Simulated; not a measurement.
# From J_ij to an ordering temperature, by hand: Ca2CoSi2O7

Task: from a short table of exchange couplings for Ca2CoSi2O7, derive the molecular field and what follows from it.

Program: an electronic-structure code. Level of theory: PBEsol with U = 3.5 eV on Co d; plane-wave spin-polarised DFT, collinear, default PAW files, exchange couplings from one run's states. Results are calculated unless marked as measured.

**What experiment says.**

For Ca2CoSi2O7, melilite (averaged tetragonal structure) (single crystal), “Magnetic Structure and Dielectric State in the Multiferroic Ca2CoSi2O7” (2017, arxiv:1703.05476) quotes earlier work: ordering temperature (Neel temperature) 6 K [Literature value quoted in the introduction from earlier work.].

In doubt: warnings of the run leave room for a lower electronic state (in some of the runs), so energies may not be the lowest and differences between runs may mislead; couplings from runs with rigid moments are approximate, which bears on exchange couplings and what follows from them.

### 1. The structure

It takes space group P-42_1m (No. 113, tetragonal). Conventional cell: a = 7.844 Å, b = 7.844 Å, c = 5.027 Å, α = 90.00°, β = 90.00°, γ = 90.00°. Nearest to Ca lie 8 O at 2.43 to 2.71 Å. Nearest to Co lie 4 O at 1.94 Å. Nearest to Si lie 4 O at 1.59 to 1.65 Å. Nearest to O lie 2 Si at 1.65 Å and 2 Ca at 2.50 Å. Nearest to O lie 1 Si at 1.59 Å and 3 Ca at 2.47 to 2.71 Å. Nearest to O lie 1 Si at 1.61 Å and 1 Co at 1.94 Å and 2 Ca at 2.43 to 2.68 Å. Farther neighbours and most contacts between anions are not listed.

### 2. What the run gave

The input, input.yaml:

```yaml
crystal:
  lattice:
    - [7.8444, 0.0, 0.0]
    - [0.0, 7.8444, 0.0]
    - [0.0, 0.0, 5.0265]
  atoms:
    - { symbol: Ca, position: [0.331, 0.169, 0.506] }
    - { symbol: Ca, position: [0.169, 0.669, 0.494] }
    - { symbol: Ca, position: [0.669, 0.831, 0.506] }
    - { symbol: Ca, position: [0.831, 0.331, 0.494] }
    - { symbol: Co, position: [0.0, 0.0, 0.0], spin: 2.4 }
    - { symbol: Co, position: [0.5, 0.5, 0.0], spin: -2.4 }
    - { symbol: Si, position: [0.1391, 0.3609, 0.9383] }
    - { symbol: Si, position: [0.3609, 0.8609, 0.0617] }
    - { symbol: Si, position: [0.8609, 0.6391, 0.9383] }
    - { symbol: Si, position: [0.6391, 0.1391, 0.0617] }
    - { symbol: O, position: [0.0, 0.5, 0.823] }
    - { symbol: O, position: [0.5, 0.0, 0.177] }
    - { symbol: O, position: [0.1399, 0.3601, 0.2554] }
    - { symbol: O, position: [0.3601, 0.8601, 0.7446] }
    - { symbol: O, position: [0.8601, 0.6399, 0.2554] }
    - { symbol: O, position: [0.6399, 0.1399, 0.7446] }
    - { symbol: O, position: [0.0795, 0.1896, 0.7864] }
    - { symbol: O, position: [0.1896, 0.9205, 0.2136] }
    - { symbol: O, position: [0.9205, 0.8104, 0.7864] }
    - { symbol: O, position: [0.8104, 0.0795, 0.2136] }
    - { symbol: O, position: [0.5795, 0.3104, 0.2136] }
    - { symbol: O, position: [0.6896, 0.5795, 0.7864] }
    - { symbol: O, position: [0.4205, 0.6896, 0.2136] }
    - { symbol: O, position: [0.3104, 0.4205, 0.7864] }
magnetization:
  spin_polarized: true
kpoints:
  mp_grid: { grid: [4, 4, 6] }
  band_path:
    path:
      - [0.0, 0.0, 0.0]
      - [0.5, 0.0, 0.0]
      - [0.5, 0.5, 0.0]
      - [0.0, 0.0, 0.0]
      - [0.0, 0.0, 0.5]
      - [0.5, 0.5, 0.5]
      - [0.0, 0.5, 0.0]
    npoints: 11
hamiltonian:
  xc: pbesol
  hubbard:
    sites: [{ species: Co, l: d, u_eff: 3.5, starting_ns: occupation_matrices }]
    projectors: ortho-atomic
scf:
  occupations: { method: fermi_dirac, width: 0.02 }
  lower_state_search: "off"
output:
  write_bands: true
  eigenstates:
    nscf_kmesh: { grid: [4, 4, 6] }
    top_band: c130
    exchange_couplings: { magnetic: [{ species: Co }] }
checkpoint:
  read: ground.run
```

Run with:

```console
dft run input.yaml --threads 32 --pin off --max-ram 92160MiB --backend cuda --events-out ev --progress --plain --runs-dir out --max-vram 78GiB
```

Numbers of over 12 decimals in the logs are rounded to 6 here.

What it wrote:

```text
Warning: checkpoint.read: this deck types DFT+U occupations (hamiltonian.hubbard.sites[].starting_ns) that are not shown to be those of the saved run. The run lays them and its moments on the saved charge alone, without the saved matrices and orbitals. Where it can, it adopts starting moments for atoms that the deck gives none. It can end on another state than the saved one. A deck that types no starting_ns takes the saved state as far as its other differences allow
[...]
k-point 23 ↓: bands = ["-88.5704", "-85.4518", "-52.0267", "-51.9792", "-51.9792", "-48.9586", "-48.9305", "-48.9305", "-32.3612", "-32.3612", "-32.3561", "-32.3561", "-14.1516", "-14.1516", "-13.7022", "-13.7003", "-13.5528", "-13.5528", "-13.5419", "-13.5401", "-13.4803", "-13.4803", "-13.4232", "-13.4229", "-13.0511", "-13.0511", "-11.9730", "-11.9704", "-11.4181", "-11.4181", "-11.0758", "-11.0378", "-10.9606", [...]
Occupation matrices written to <dir>
[key lines of the parts left out:]
SCF converged after 13 iterations
```

Run time: 20 s. Hardware: 1 × NVIDIA GB200 with 32 threads of Arm Neoverse V2, shared host; peak memory 5 GiB; 3.2 min of CPU time.

This run about the antiferromagnetic state, at constrained moments, gave the couplings below. The convention is E = −Σ J_ij e_i·e_j over ordered pairs of unit vectors, so every pair counts twice and J > 0 favours parallel moments. The Co atoms that carry the moments see the same couplings, so one of them stands for all; s is +1 for neighbours whose moment is parallel in this state and −1 for opposed ones.

| distance (Å) | neighbours z | s | J (meV) |
| --- | --- | --- | --- |
| 5.03 | 2 | +1 | 0.00805 |
| 5.55 | 4 | -1 | -0.629 |

Shells beyond 5.55 Å are left out: from this cut on the running sum stays, over the next shells, within 2.5 % of the sum out to 11.1 Å, so closeness to the program's value is partly built in; the exercise shows the formula.

### 3. Mean-field temperature

In mean field each spin sees h = 2 J₀ m along its own direction, with J₀ = Σ z s J (the 2 comes from counting each pair twice). For classical unit spins m = coth x − 1/x with x = h/k_BT, which is x/3 for small x, so order sets in at k_BT = 2 J₀/3.

| distance (Å) | z × s × J | term (meV) | running J₀ (meV) | 2 J₀/3k_B (K) |
| --- | --- | --- | --- | --- |
| 5.03 | 2 × (+1) × (0.00805) | 0.0161 | 0.0161 | 0.125 |
| 5.55 | 4 × (-1) × (-0.629) | 2.52 | 2.53 | 19.6 |

With k_B = 0.08617 meV/K: T = 2 × 2.532 / (3 × 0.08617) = 19.6 K. The program, summing all shells, gives 19.5 K.

### 4. A check against total energies

The energy of a collinear order is −Σ z s J a spin, with the signs s of that order. Summed by program over every pair out to 11.1 Å, against the free energies of self-consistent runs at a smearing of 0.02 eV (meV a magnetic atom, above «antiferro +−»; q in fractions of the reciprocal vectors of the smallest cell):

| typed order | from the couplings | self-consistent | largest moment (μB) |
| --- | --- | --- | --- |
| ferro ++ | 5.06 | 4.93 | 2.43 |

### 5. Results

```
J₀ from the table                     : 2.53 meV
mean-field temperature by hand        : 19.6 K
mean-field temperature of the program : 19.5 K
```

In words: The table gives J₀ = 2.53 meV and a mean-field temperature of 19.6 K, 0.47 % from the program's value. Summed by distance, the neighbours at 5.55 Å support the order most, with 2.52 meV. The couplings miss the energies of the other orders by up to 3 %; leaving out the last 1 Å of pairs moves the sums by under 0.01 meV. Fluctuations lower the estimate: 8.18 K by Tyablikov, against 19.5 K in mean field. Possible causes of the miss against experiment: the U used is a customary value (see the range over U).

**Limits.** The temperatures are classical; the common factor (S+1)/S = 1.7 would raise each of them and widen every miss. In sibling runs with other settings (the kind of rotation, the Hubbard U, the functional and Hund's J; 7 of 7 at rigid moments) the mean-field temperature, where this order stays the lowest by its couplings, runs from 16.1 to 50.5 K. This exercise is set only for crystals whose listed pairs give the program's mean-field value within 4 %, so that agreement is no test of the method. Temperatures are for classical spins of fixed length. The cell is a database entry; whether it is the phase that this substance takes at low temperature was not checked, so the results belong to this structure alone. The program's own search for lower states was off in the run that this rests on.

Computed beside measured:

```
                quantity  measured  mean field, by hand      Tyablikov
ordering temperature (K)         6      19.6 (+226.5 %)  8.2 (+36.4 %)
```

Measured values from arxiv:1703.05476 (2017).

Verdict: For the ordering temperature, of the levels listed nearest comes Tyablikov (+36.4 %) and farthest mean field, by hand (+226.5 %). No cell relaxation is part of this session.

[Logs and program files are shortened in this print: banners, set-up blocks, solver, clock and traceback lines can be left out without a mark of their own.]

[Logs are printed without paths, hosts, clocks, repeated set-up lines and the standing remarks that a program may print on its own settings, such as how far it seeks lower states.]

[Hosts, paths, dates, database ids (printed as entryN), source tags and the programs' standing remarks are cut or masked in the printed files.]

[Where a cell is said to come from a database of computed structures, the database is the Materials Project.]
